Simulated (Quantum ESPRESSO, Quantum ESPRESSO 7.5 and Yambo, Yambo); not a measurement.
**Excitons of NaC (Immm): kernels and approximations**

Wanted: excitons and ε₂ of NaC (Immm), with cost.

Method: PBE and many-body steps on it, plane waves, in Quantum ESPRESSO 7.5 and Yambo 5.3.0.

## (1) The starting structure

Symmetry: Immm, No. 71, orthorhombic system. The conventional cell has a = 4.189 Å, b = 5.386 Å, c = 6.401 Å, α = 90.00°, β = 90.00°, γ = 90.00°. Na has 6 C at 2.59 to 2.73 Å nearest. Nearest to C lie 1 C at 1.26 Å and 6 Na at 2.59 to 2.73 Å. Farther neighbours are not listed.

Geometry: measured (diffraction); atoms relaxed with PBE. The runs that relaxed it are not among those shown.

## (2) Empty states on the mesh, 4×4×4 mesh, 119 bands

This step: Quantum ESPRESSO 7.5; DFT, PBE, plane waves, norm-conserving pseudopotentials.

The sums over transitions need many empty states on a uniform mesh; this step solves for them.

pw.in

```
&control
  calculation = 'nscf'
  prefix = 'x'
  outdir = 'o'
  pseudo_dir = 'pseudo'
/
&system
  ibrav = 0
  nat = 4
  ntyp = 2
  ecutwfc = 76.0
  nbnd = 119
  force_symmorphic = .true.
/
&electrons
  conv_thr = 1e-9
  electron_maxstep = 80
  diago_full_acc = .true.
  diago_thr_init = 5e-6
/
ATOMIC_SPECIES
  Na 22.99 Na.upf
  C 12.011 C.upf
CELL_PARAMETERS angstrom
  -2.0946500000 2.6931000000 3.2003500000
  2.0946500000 -2.6931000000 3.2003500000
  2.0946500000 2.6931000000 -3.2003500000
ATOMIC_POSITIONS crystal
  Na 0.7545878557 0.7545878557 0.0000000000
  Na 0.2454121443 0.2454121443 0.0000000000
  C 0.6170913935 0.0000000000 0.6170913935
  C 0.3829086065 0.0000000000 0.3829086065
K_POINTS automatic
  4 4 4 0 0 0
```

Run with:

```console
OMP_NUM_THREADS=1 mpirun -n 4 pw.x -nk 4 -in pw.in > pw.out
```

The program printed:

```text
Program PWSCF v.7.5 starts

     This program is part of the open-source Quantum ESPRESSO suite
     for quantum simulation of materials; please cite
         "P. Giannozzi et al., J. Phys.:Condens. Matter 21 395502 (2009);
         "P. Giannozzi et al., J. Phys.:Condens. Matter 29 465901 (2017);
         "P. Giannozzi et al., J. Chem. Phys. 152 154105 (2020);
     in publications or presentations arising from this work. More details at

     Atomic positions and unit cell read from directory:
     o/x.save/

     Message from routine setup:
[...]
49.7164  50.5649  50.6861  51.2586  51.5728  51.8120  52.7834  53.8673
     [... 3 further rows ...]
    64.8501  65.1251  65.3341  66.3596  66.4234  66.5201  67.3690  67.9952
    68.1755  69.2353  69.5629  69.8550  70.2722  71.3707  72.8356

          k = 0.2792-0.0000 0.1827 (  5452 PWs)   bands (ev):

     [... further k-points ...]

     highest occupied, lowest unoccupied level (ev):     1.2748    4.7598

     XML data file, pseudopotentials, collected wavefunctions

=------------------------------------------------------------------------------=
   JOB DONE.
=------------------------------------------------------------------------------=
```

Wall time 27 s (4 MPI ranks of Arm Neoverse V1, shared host); peak memory 0.43 GiB; 1.8 min of CPU time.

Numbers from this step:

```yaml
gap: 3.485 eV
k_of_the_valence_top: 0.25, 0.25, 0.25
k_of_the_conduction_bottom: 0, 0, -0.5
least_direct_gap: 3.517 eV
k_points_computed: 18
lowest_point_of_the_top_converged_band_above_the_valence_top: 70.1935 eV
```

On this mesh the gap is 3.485 eV.

The density comes from a self-consistent run that is not shown.

## (3) Conversion and set-up

This step: Yambo 5.3.0; conversion and set-up on PBE, plane waves, norm-conserving pseudopotentials.

The states are converted to the many-body program's format and the q mesh is built.

Run with:

```console
(cd o/x.save; p2y > p2y.log; mv SAVE ../..); yambo > setup.log
```

The program printed:

```text
 Yambo, version 5.3.0

 [02] CORE Variables Setup
 =========================

  [02.01] Unit cells
  ==================

  Cell kind             :  Unknown
  Atoms in the cell     :  Na  C
  number of Na atoms    :  2
  number of C  atoms    :  2

  List of atomic masses
  Mass of Na    :  22.99000
  Mass of C     :  12.01100

  List of atomic coordinates    : [cc]
  Na1       :  0.30047E-16 -0.11768E-15   9.1272      order 1
  Na2       : -0.42860E-16 -0.23572E-16   2.9684      order 2
  C1       : -0.18342E-15   6.2810      0.22644E-15  order 3
[...]
Q [ 1]         [rlu]:  0.000000  0.000000  0.000000
 Q [ 2]         [rlu]:  0.17156E-16 -0.73269E-18  0.25000
 Q [ 3]         [rlu]: -0.79274E-16  0.46428E-16 -0.50000
[...]
Q [ 8]         [rlu]: -0.12718E-15 -0.50000      0.98349E-16
 Q [ 9]         [rlu]: -0.45998E-16 -0.50000      0.25000
 Q [10]         [rlu]: -0.28291E-15  0.50000     -0.50000
     [... 6 further rows ...]
 Q [17]         [rlu]:  0.250000 -0.250000 -0.250000
 Q [18]         [rlu]:  0.500000  0.500000 -0.500000

  [03.01] X indexes
  =================

   [03.01.01] Sigma indexes
   ========================

 [06] Game Over & Game summary
```

## (4) Screening and self-energy, 4×4×4 mesh, 119 bands, screening to 122.5 eV

G0W0 replaces the xc potential by the self-energy, built once from these orbitals. Only a window of levels is corrected, while the sums run over the empty bands that the input names.

This step: G0W0 on PBE, plane waves, norm-conserving pseudopotentials.

gw1.in

```
HF_and_locXC
gw0
dyson
ppa
em1d
rim_cut
RandQpts= 1000000
RandGvec= 1 RL
EXXRLvcs= 76 Ry
VXCRLvcs= 304 Ry
Chimod= "HARTREE"
% BndsRnXp
 1 | 119 |
%
NGsBlkXp= 9 Ry
% LongDrXp
 1 | 1 | 1 |
%
% GbndRnge
 1 | 119 |
%
DysSolver= "n"
ExtendOut
PPAPntXp= 27.21138 eV
% QPkrange
 1 | 18 | 11 | 16 |
%
```

Run with:

```console
OMP_NUM_THREADS=1 mpirun -n 4 yambo -F gw1.in -J gw1 -C gw1 > gw1.log
```

The program printed:

```text
 Yambo, version 5.3.0

 [02] CORE Variables Setup
 =========================

  [... cell, symmetries and grids as in the set-up ...]

  [02.05] Energies & Occupations
  ==============================

  [X] === General ===
  [X] Electronic Temperature                        :  0.000000  0.000000 [eV K]
  [X] Bosonic    Temperature                        :  0.000000  0.000000 [eV K]
  [X] Finite Temperature mode                       : no
  [X] El. density                                   :  0.36004E+24 [cm-3]
[...]
Sx RL components                                 :   5457

   QP @ state[ 1 ] K range                          :   1  18
   QP @ state[ 1 ] b range                          :  11  16
   GF energies kind                                 : Perdew, Burke & Ernzerhof(X)+Perdew, Burke & Ernzerhof(C)
   GF WF`s kind                                     : Perdew, Burke & Ernzerhof(X)+Perdew, Burke & Ernzerhof(C)
   Xs energies kind                                 : Perdew, Burke & Ernzerhof(X)+Perdew, Burke & Ernzerhof(C)
   Xs WF`s kind                                     : Perdew, Burke & Ernzerhof(X)+Perdew, Burke & Ernzerhof(C)

 [11] Game Over & Game summary
```

This step gave:

* G0W0 gap on the mesh: 5.597 eV
* starting gap on the mesh: 3.485 eV
* k of the valence top: 0.25, 0.25, 0.25
* k of the conduction bottom: 0, 0, -0.5
* least direct G0W0 gap on the computed points: 5.633 eV

The gap on the mesh goes from 3.49 eV to 5.60 eV, a correction of +2.11 eV.

The gap opens by 2.112 eV; the next steps shift the empty bands rigidly by 2.116 eV.

## (5) Excitons

Light makes an electron and a hole together. The Bethe-Salpeter equation adds their screened attraction and their exchange, in a window of bands around the gap.

This step: Bethe-Salpeter equation on PBE with a scissors shift, plane waves, norm-conserving pseudopotentials.

bse3.in

```
optics
bss
bse
em1s
dipoles
rim_cut
RandQpts= 1000000
RandGvec= 1 RL
Chimod= "HARTREE"
BSKmod= "SEX"
BSEmod= "resonant"
BSSmod= "d"
BSENGexx= 30 Ry
BSENGBlk= 6 Ry
% BSEQptR
 1 | 1 |
%
% BSEBands
 10 | 17 |
%
% BEnRange
 0 | 11 | eV
%
% BDmRange
 0.1 | 0.1 | eV
%
BEnSteps= 111
% BLongDir
 1 | 0 | 0 |
%
% BndsRnXs
 1 | 62 |
%
NGsBlkXs= 6 Ry
% LongDrXs
 1 | 1 | 1 |
%
% KfnQP_E
 2.116 | 1.0 | 1.0 |
%
WRbsWF
```

Run with:

```console
OMP_NUM_THREADS=1 mpirun -n 4 yambo -F bse3.in -J bse3 -C bse3 > bse3.log
```

The program printed:

```text
 Yambo, version 5.3.0

 [02] CORE Variables Setup
 =========================

  [... cell, symmetries and grids as in the set-up ...]

  [02.05] Energies & Occupations
  ==============================

  [X] === General ===
  [X] Electronic Temperature                        :  0.000000  0.000000 [eV K]
  [X] Bosonic    Temperature                        :  0.000000  0.000000 [eV K]
  [X] Finite Temperature mode                       : no
  [X] El. density                                   :  0.36004E+24 [cm-3]
  [X] Fermi Level                                   :  1.274776 [eV]

  [X] === Gaps and Widths ===
  [X] Conduction Band Min                           :  3.485024 [eV]
  [X] Valence Band Max                              :  0.000000 [eV]
  [X] Filled Bands                                  :  13
  [X] Empty Bands                                   :   14  119
  [X] Direct Gap                                    :  3.516905 [eV]
  [X] Direct Gap localized at k                     :  3
  [X] Indirect Gap                                  :  3.485024 [eV]
  [X] Indirect Gap between kpts                     :  11   3
  [X] Last valence band width                       :  0.696901 [eV]
  [X] 1st conduction band width                     :  2.361119 [eV]

 [03] Transferred momenta grid and indexing
 ==========================================

 [BZ sampling] Q-grid is User defined and/or read from the database

 IBZ Q-points                                      :  18
 BZ  Q-points                                      :   64

 K/Q-points units:
 rlu = crystal or reduced units; cc = cartesian coordinates; iku = interal k-units

 Q [ 1]         [rlu]:  0.000000  0.000000  0.000000
 Q [ 2]         [rlu]:  0.17156E-16 -0.73269E-18  0.25000
 Q [ 3]         [rlu]: -0.79274E-16  0.46428E-16 -0.50000
 Q [ 4]         [rlu]:  0.50755E-16  0.25000     -0.36337E-16
 Q [ 5]         [rlu]:  0.91348E-16  0.25000      0.25000
 Q [ 6]         [rlu]: -0.47566E-17  0.25000     -0.50000
 Q [ 7]         [rlu]:  0.22999E-16  0.25000     -0.25000
 Q [ 8]         [rlu]: -0.12718E-15 -0.50000      0.98349E-16
 Q [ 9]         [rlu]: -0.45998E-16 -0.50000      0.25000
 Q [10]         [rlu]: -0.28291E-15  0.50000     -0.50000
     [... 6 further rows ...]
 Q [17]         [rlu]:  0.250000 -0.250000 -0.250000
 Q [18]         [rlu]:  0.500000  0.500000 -0.500000

  [03.01] X + BSE indexes
  =======================

   [03.01.01] Sigma indexes
   ========================

 [04] Coloumb potential Random Integration (RIM)
 ===============================================

  [04.01] RIM initialization
  ==========================

  * Diagonal components only detected *

  8 x (sBL volume)        :  0.063626 [a.u.]
  sBZ random points       :  1000000
  Points outside the sBZ  :   7973336
  RL volume               :  0.509004 [a.u.]
  Integrated volume       :  0.510707 [a.u.]

  [04.02] RIM integrals
  =====================

  Gamma point sphere radius             :  0.072415 [a.u.]
  Points outside the sphere             :   800524
  [Int_sBZ(q=0) 1/q^2]*(Vol_sBZ)^(-1/3) =:  7.753369
                                 should be <:  7.795600

  Summary of Coulomb integrals for non-metallic bands |Q|[au] RIM/Bare

  Q [1] 0.100000E-4 0.994583 * Q [7] 0.201697 1.041502
  Q [4] 0.237138 1.090019 * Q [2] 0.251368 1.077646
  Q [12] 0.259731 1.057798 * Q [15] 0.308652 1.023203
  Q [9] 0.361450 1.029374 * Q [6] 0.389230 1.021688
  Q [17] 0.396835 1.037316 * Q [10] 0.403393 1.015151
  Q [13] 0.419049 1.019126 * Q [14] 0.437212 1.021990
  Q [5] 0.445151 1.027538 * Q [8] 0.474276 1.023417
  Q [3] 0.502736 1.018926 * Q [16] 0.503704 1.012709
  Q [18] 0.519462 1.014707 * Q [11] 0.565865 1.015286

 [05] External/Internal QP corrections
 =====================================

 [QP_apply] Action to be applied: USER defined scissor

  [05.01]  QP corrections report
  ==============================

  [K+QP] === General ===
  [K+QP] Electronic Temperature                     :  0.000000  0.000000 [eV K]
[...]
[K+QP] Filled Bands                               :  13
  [K+QP] Empty Bands                                :   14  119
  [K+QP] Direct Gap                                 :  5.632905 [eV]
  [K+QP] Direct Gap localized at k                  :  3
  [K+QP] Indirect Gap                               :  5.601024 [eV]
  [K+QP] Indirect Gap between kpts                  :  11   3
  [K+QP] Last valence band width                    :  0.696901 [eV]
  [K+QP] 1st conduction band width                  :  2.361119 [eV]

  [coarse-grid] Minimum Bare Gap        [ev]:  3.485024
  [coarse-grid] Minimum Gap Correction  [ev]:  2.116000

  Eqp @ K [ 1]
  -50.00723 -49.99749 -21.96872 -21.96472 -21.95539 -21.93693 -21.92001 -21.89272
  -11.88431  -2.65048  -1.56168  -0.78811  -0.69690   6.53078   7.79171   7.95860
   11.28255  12.60451  12.97135  13.12428  13.60977  14.19218  16.03259  16.04359
   17.83868  18.24402  18.59483  21.09145  21.39398  21.83847  23.68115  24.81952
  Eqp @ K [ 2]
  -50.00602 -49.99854 -21.97232 -21.96419 -21.95870 -21.93878 -21.92596 -21.89011
  -11.80533  -3.02048  -1.38816  -0.95599  -0.45002   6.63943   6.77492   8.55018
[...]
Eqp @ K [ 3]
[...]
Eqp @ K [ 4]
[...]
Eqp @ K [ 5]
[...]
Eqp @ K [ 6]
[...]
Eqp @ K [ 7]
[...]
Eqp @ K [ 8]
[...]
Eqp @ K [ 9]
[...]
18.41388  18.98482  19.65570  20.79314  21.49321  22.35591  24.09407  24.71527
     [... 19 further rows ...]
    9.13508   9.99062  11.39443  12.78490  16.06102  16.36286  17.44210  18.64096
   19.31349  19.99614  20.00289  20.34001  20.56033  21.33941  22.04146  23.43597

 [06] Dipoles
 ============

  [06.01] Setup: observables and procedures
  =========================================

  [WARNING] [r,Vnl^pseudo] included in position and velocity dipoles.

  [WARNING] In case H contains other non local terms, these are neglected

 [07] Static Dielectric Matrix
 =============================

 [WR./bse3//ndb.em1s]------------------------------------------------------------
  Brillouin Zone Q/K grids (IBZ/BZ)                :   18   64   18   64
  RL vectors                                       :   7833 [WF]
  Coulomb cutoff potential                         : none
  Electronic Temperature                           :  0.000000 [K]
  Bosonic    Temperature                           :  0.000000 [K]
  Static diel. fun.  energies                      : Perdew, Burke & Ernzerhof(X)+Perdew, Burke & Ernzerhof(C)
  wavefunctions                                    : Perdew, Burke & Ernzerhof(X)+Perdew, Burke & Ernzerhof(C)
  Global Gauge                                     : length
  X matrix size                                    :  129
  X band range                                     :    1   62
  X e/h energy range                               : -1.000000 -1.000000 [eV]
  X Time ordering                                  : T
  X Hxc Kernel                                     : HARTREE
  X Drude frequency                                :  0.000000  0.000000
  X poles                                          :  100.0000 [o/o]
  RL vectors in the sum                            :   7833
  [r,Vnl] included                                 : yes
  Field direction                                  :  0.577350E-5  0.577350E-5  0.577350E-5
  BZ energy Double Grid                            : no
  BZ energy DbGd points                            : 0
  BZ Q point size factor                           : -1.000000
  X Optical Averaged directions                    : none

 [08] Bethe Salpeter Equation driver
 ===================================

  [08.01] Bethe Salpeter Equation @q1
  ===================================

   [08.01.01] Transition pre-analysis @q1
   ======================================

   [08.01.02] Transition Groups build-up @q1
   =========================================

   [BSK] Transition groups (total):   36
   [BSK] Size (resonant):  1024
   [BSK]         (total):  1024
   [BSK] N. of matrices :  1

   [08.01.03] Loading Dipoles @q1
   ==============================

   [08.01.04] Independent Particles properties @q1
   ===============================================

   ==========================================================

   [BSE] Exchange components :  1377
   [BSE] Correlation components :   129   795

    [08.01.05.01] Screened interaction header I/O
    =============================================

    [08.01.05.02] Main kernel loop
    ==============================

    [08.01.05.03] Wave-Function Phases
    ==================================

    [BSE] WF phases found       :  78.47222 [o/o]

   [08.01.06] BSE solver(s) @q1
   ============================

   [08.01.07] Diago Solver @q1
   ===========================

 [11] Game Over & Game summary
```

Numbers from this step:

* transitions in the window: 1024
* direct gap of the transition levels: 5.633 eV
* lowest state: 4.114 eV
* first strong exciton (over a fiftieth of the strongest listed): 5.370 eV
* binding of the lowest state below the direct gap: 1.519 eV
* Coulomb term of one mesh cell: 1.000 eV

The binding is 1.5 times the screened Coulomb term of one mesh cell (1.00 eV), so it is not shown settled.

The lowest state lies at 4.114 eV, 1.519 eV under the direct gap.

Lines within 3 meV are set at the lowest of them, and the highest group, which the list may cut short, is left out. Lines of the exciton spectrum (strongest = 100):

| position (eV) | strength, relative |
| --- | --- |
| 4.114 | 0.2 |
| 4.567 | 0.0 |
| 4.704 | 0.0 |
| 4.854 | 0.0 |
| 4.909 | 0.0 |
| 4.932 | 0.0 |
| 4.959 | 0.0 |
| 5.087 | 0.0 |
| 5.225 | 0.0 |
| 5.370 | 100 |
| 5.401 | 0.0 |
| 5.411 | 0.0 |
| 5.480 | 0.0 |
| 5.504 | 0.0 |
| 5.539 | 0.0 |
| 5.553 | 0.0 |
| 5.558 | 0.0 |
| 5.561 | 0.0 |
| 5.599 | 1.3 |
| 5.620 | 0.0 |
| 5.640 | 0.0 |
| 5.669 | 0.0 |
| 5.695 | 0.0 |

The ε₂ has structure finer than the step of the table below, so its rows give means over 0.25 eV, whole bins alone (the curve runs from 0 to 11 eV). Peaks (eV: height): BSE 5.900: 7.76, 7.000: 6.08, 7.500: 4.71, 8.800: 5.67, 10.200: 2.29; no electron-hole interaction 7.700: 1.75, 9.000: 6.76, 9.700: 5.41, 10.200: 5.71.

Field along x; broadening 0.1 eV; transition window only. Limits: finite bands, cutoff and mesh; exciton not shown settled in the k mesh. ε₂ against photon energy; means over each step:

| photon energy (eV) | BSE | no electron-hole interaction |
| --- | --- | --- |
| 0.25 | 0.00909 | 0.00534 |
| 0.50 | 0.00980 | 0.00565 |
| 0.75 | 0.0106 | 0.00599 |
| 1.00 | 0.0115 | 0.00636 |
| 1.25 | 0.0126 | 0.00677 |
| 1.50 | 0.0138 | 0.00721 |
| 1.75 | 0.0151 | 0.00771 |
| 2.00 | 0.0168 | 0.00826 |
| 2.25 | 0.0187 | 0.00887 |
| 2.50 | 0.0209 | 0.00956 |
| 2.75 | 0.0237 | 0.0103 |
| 3.00 | 0.0270 | 0.0112 |
| 3.25 | 0.0312 | 0.0122 |
| 3.50 | 0.0366 | 0.0134 |
| 3.75 | 0.0437 | 0.0147 |
| 4.00 | 0.0536 | 0.0163 |
| 4.25 | 0.0673 | 0.0181 |
| 4.50 | 0.0881 | 0.0203 |
| 4.75 | 0.124 | 0.0230 |
| 5.00 | 0.207 | 0.0264 |
| 5.25 | 0.533 | 0.0308 |
| 5.50 | 0.924 | 0.0367 |
| 5.75 | 3.51 | 0.0455 |
| 6.00 | 4.68 | 0.0623 |
| 6.25 | 2.46 | 0.120 |
| 6.50 | 2.14 | 0.163 |
| 6.75 | 2.93 | 0.282 |
| 7.00 | 5.04 | 0.685 |
| 7.25 | 4.42 | 0.844 |
| 7.50 | 4.02 | 1.35 |
| 7.75 | 2.23 | 1.40 |
| 8.00 | 1.41 | 1.12 |
| 8.25 | 1.42 | 1.72 |
| 8.50 | 1.56 | 2.16 |
| 8.75 | 3.97 | 3.25 |
| 9.00 | 2.62 | 5.74 |
| 9.25 | 2.11 | 3.60 |
| 9.50 | 1.60 | 3.20 |
| 9.75 | 1.27 | 4.36 |
| 10.00 | 1.45 | 3.28 |
| 10.25 | 1.83 | 4.81 |
| 10.50 | 1.12 | 3.40 |
| 10.75 | 0.919 | 2.73 |

(Part 1 of 3 ends here.)

[Paths, hosts, dates, memory and timing lines, banners, echoed tables and standing remarks are left out of the program output.]

[Logs are printed without paths, hosts, clocks, repeated set-up lines and the standing remarks that a program may print on its own settings, such as how far it seeks lower states.]

[Runs of the session that timed out or met a known fault of the program may be left out.]

[Hosts, paths, dates, database ids (printed as entryN), source tags and the programs' standing remarks are cut or masked in the printed files.]
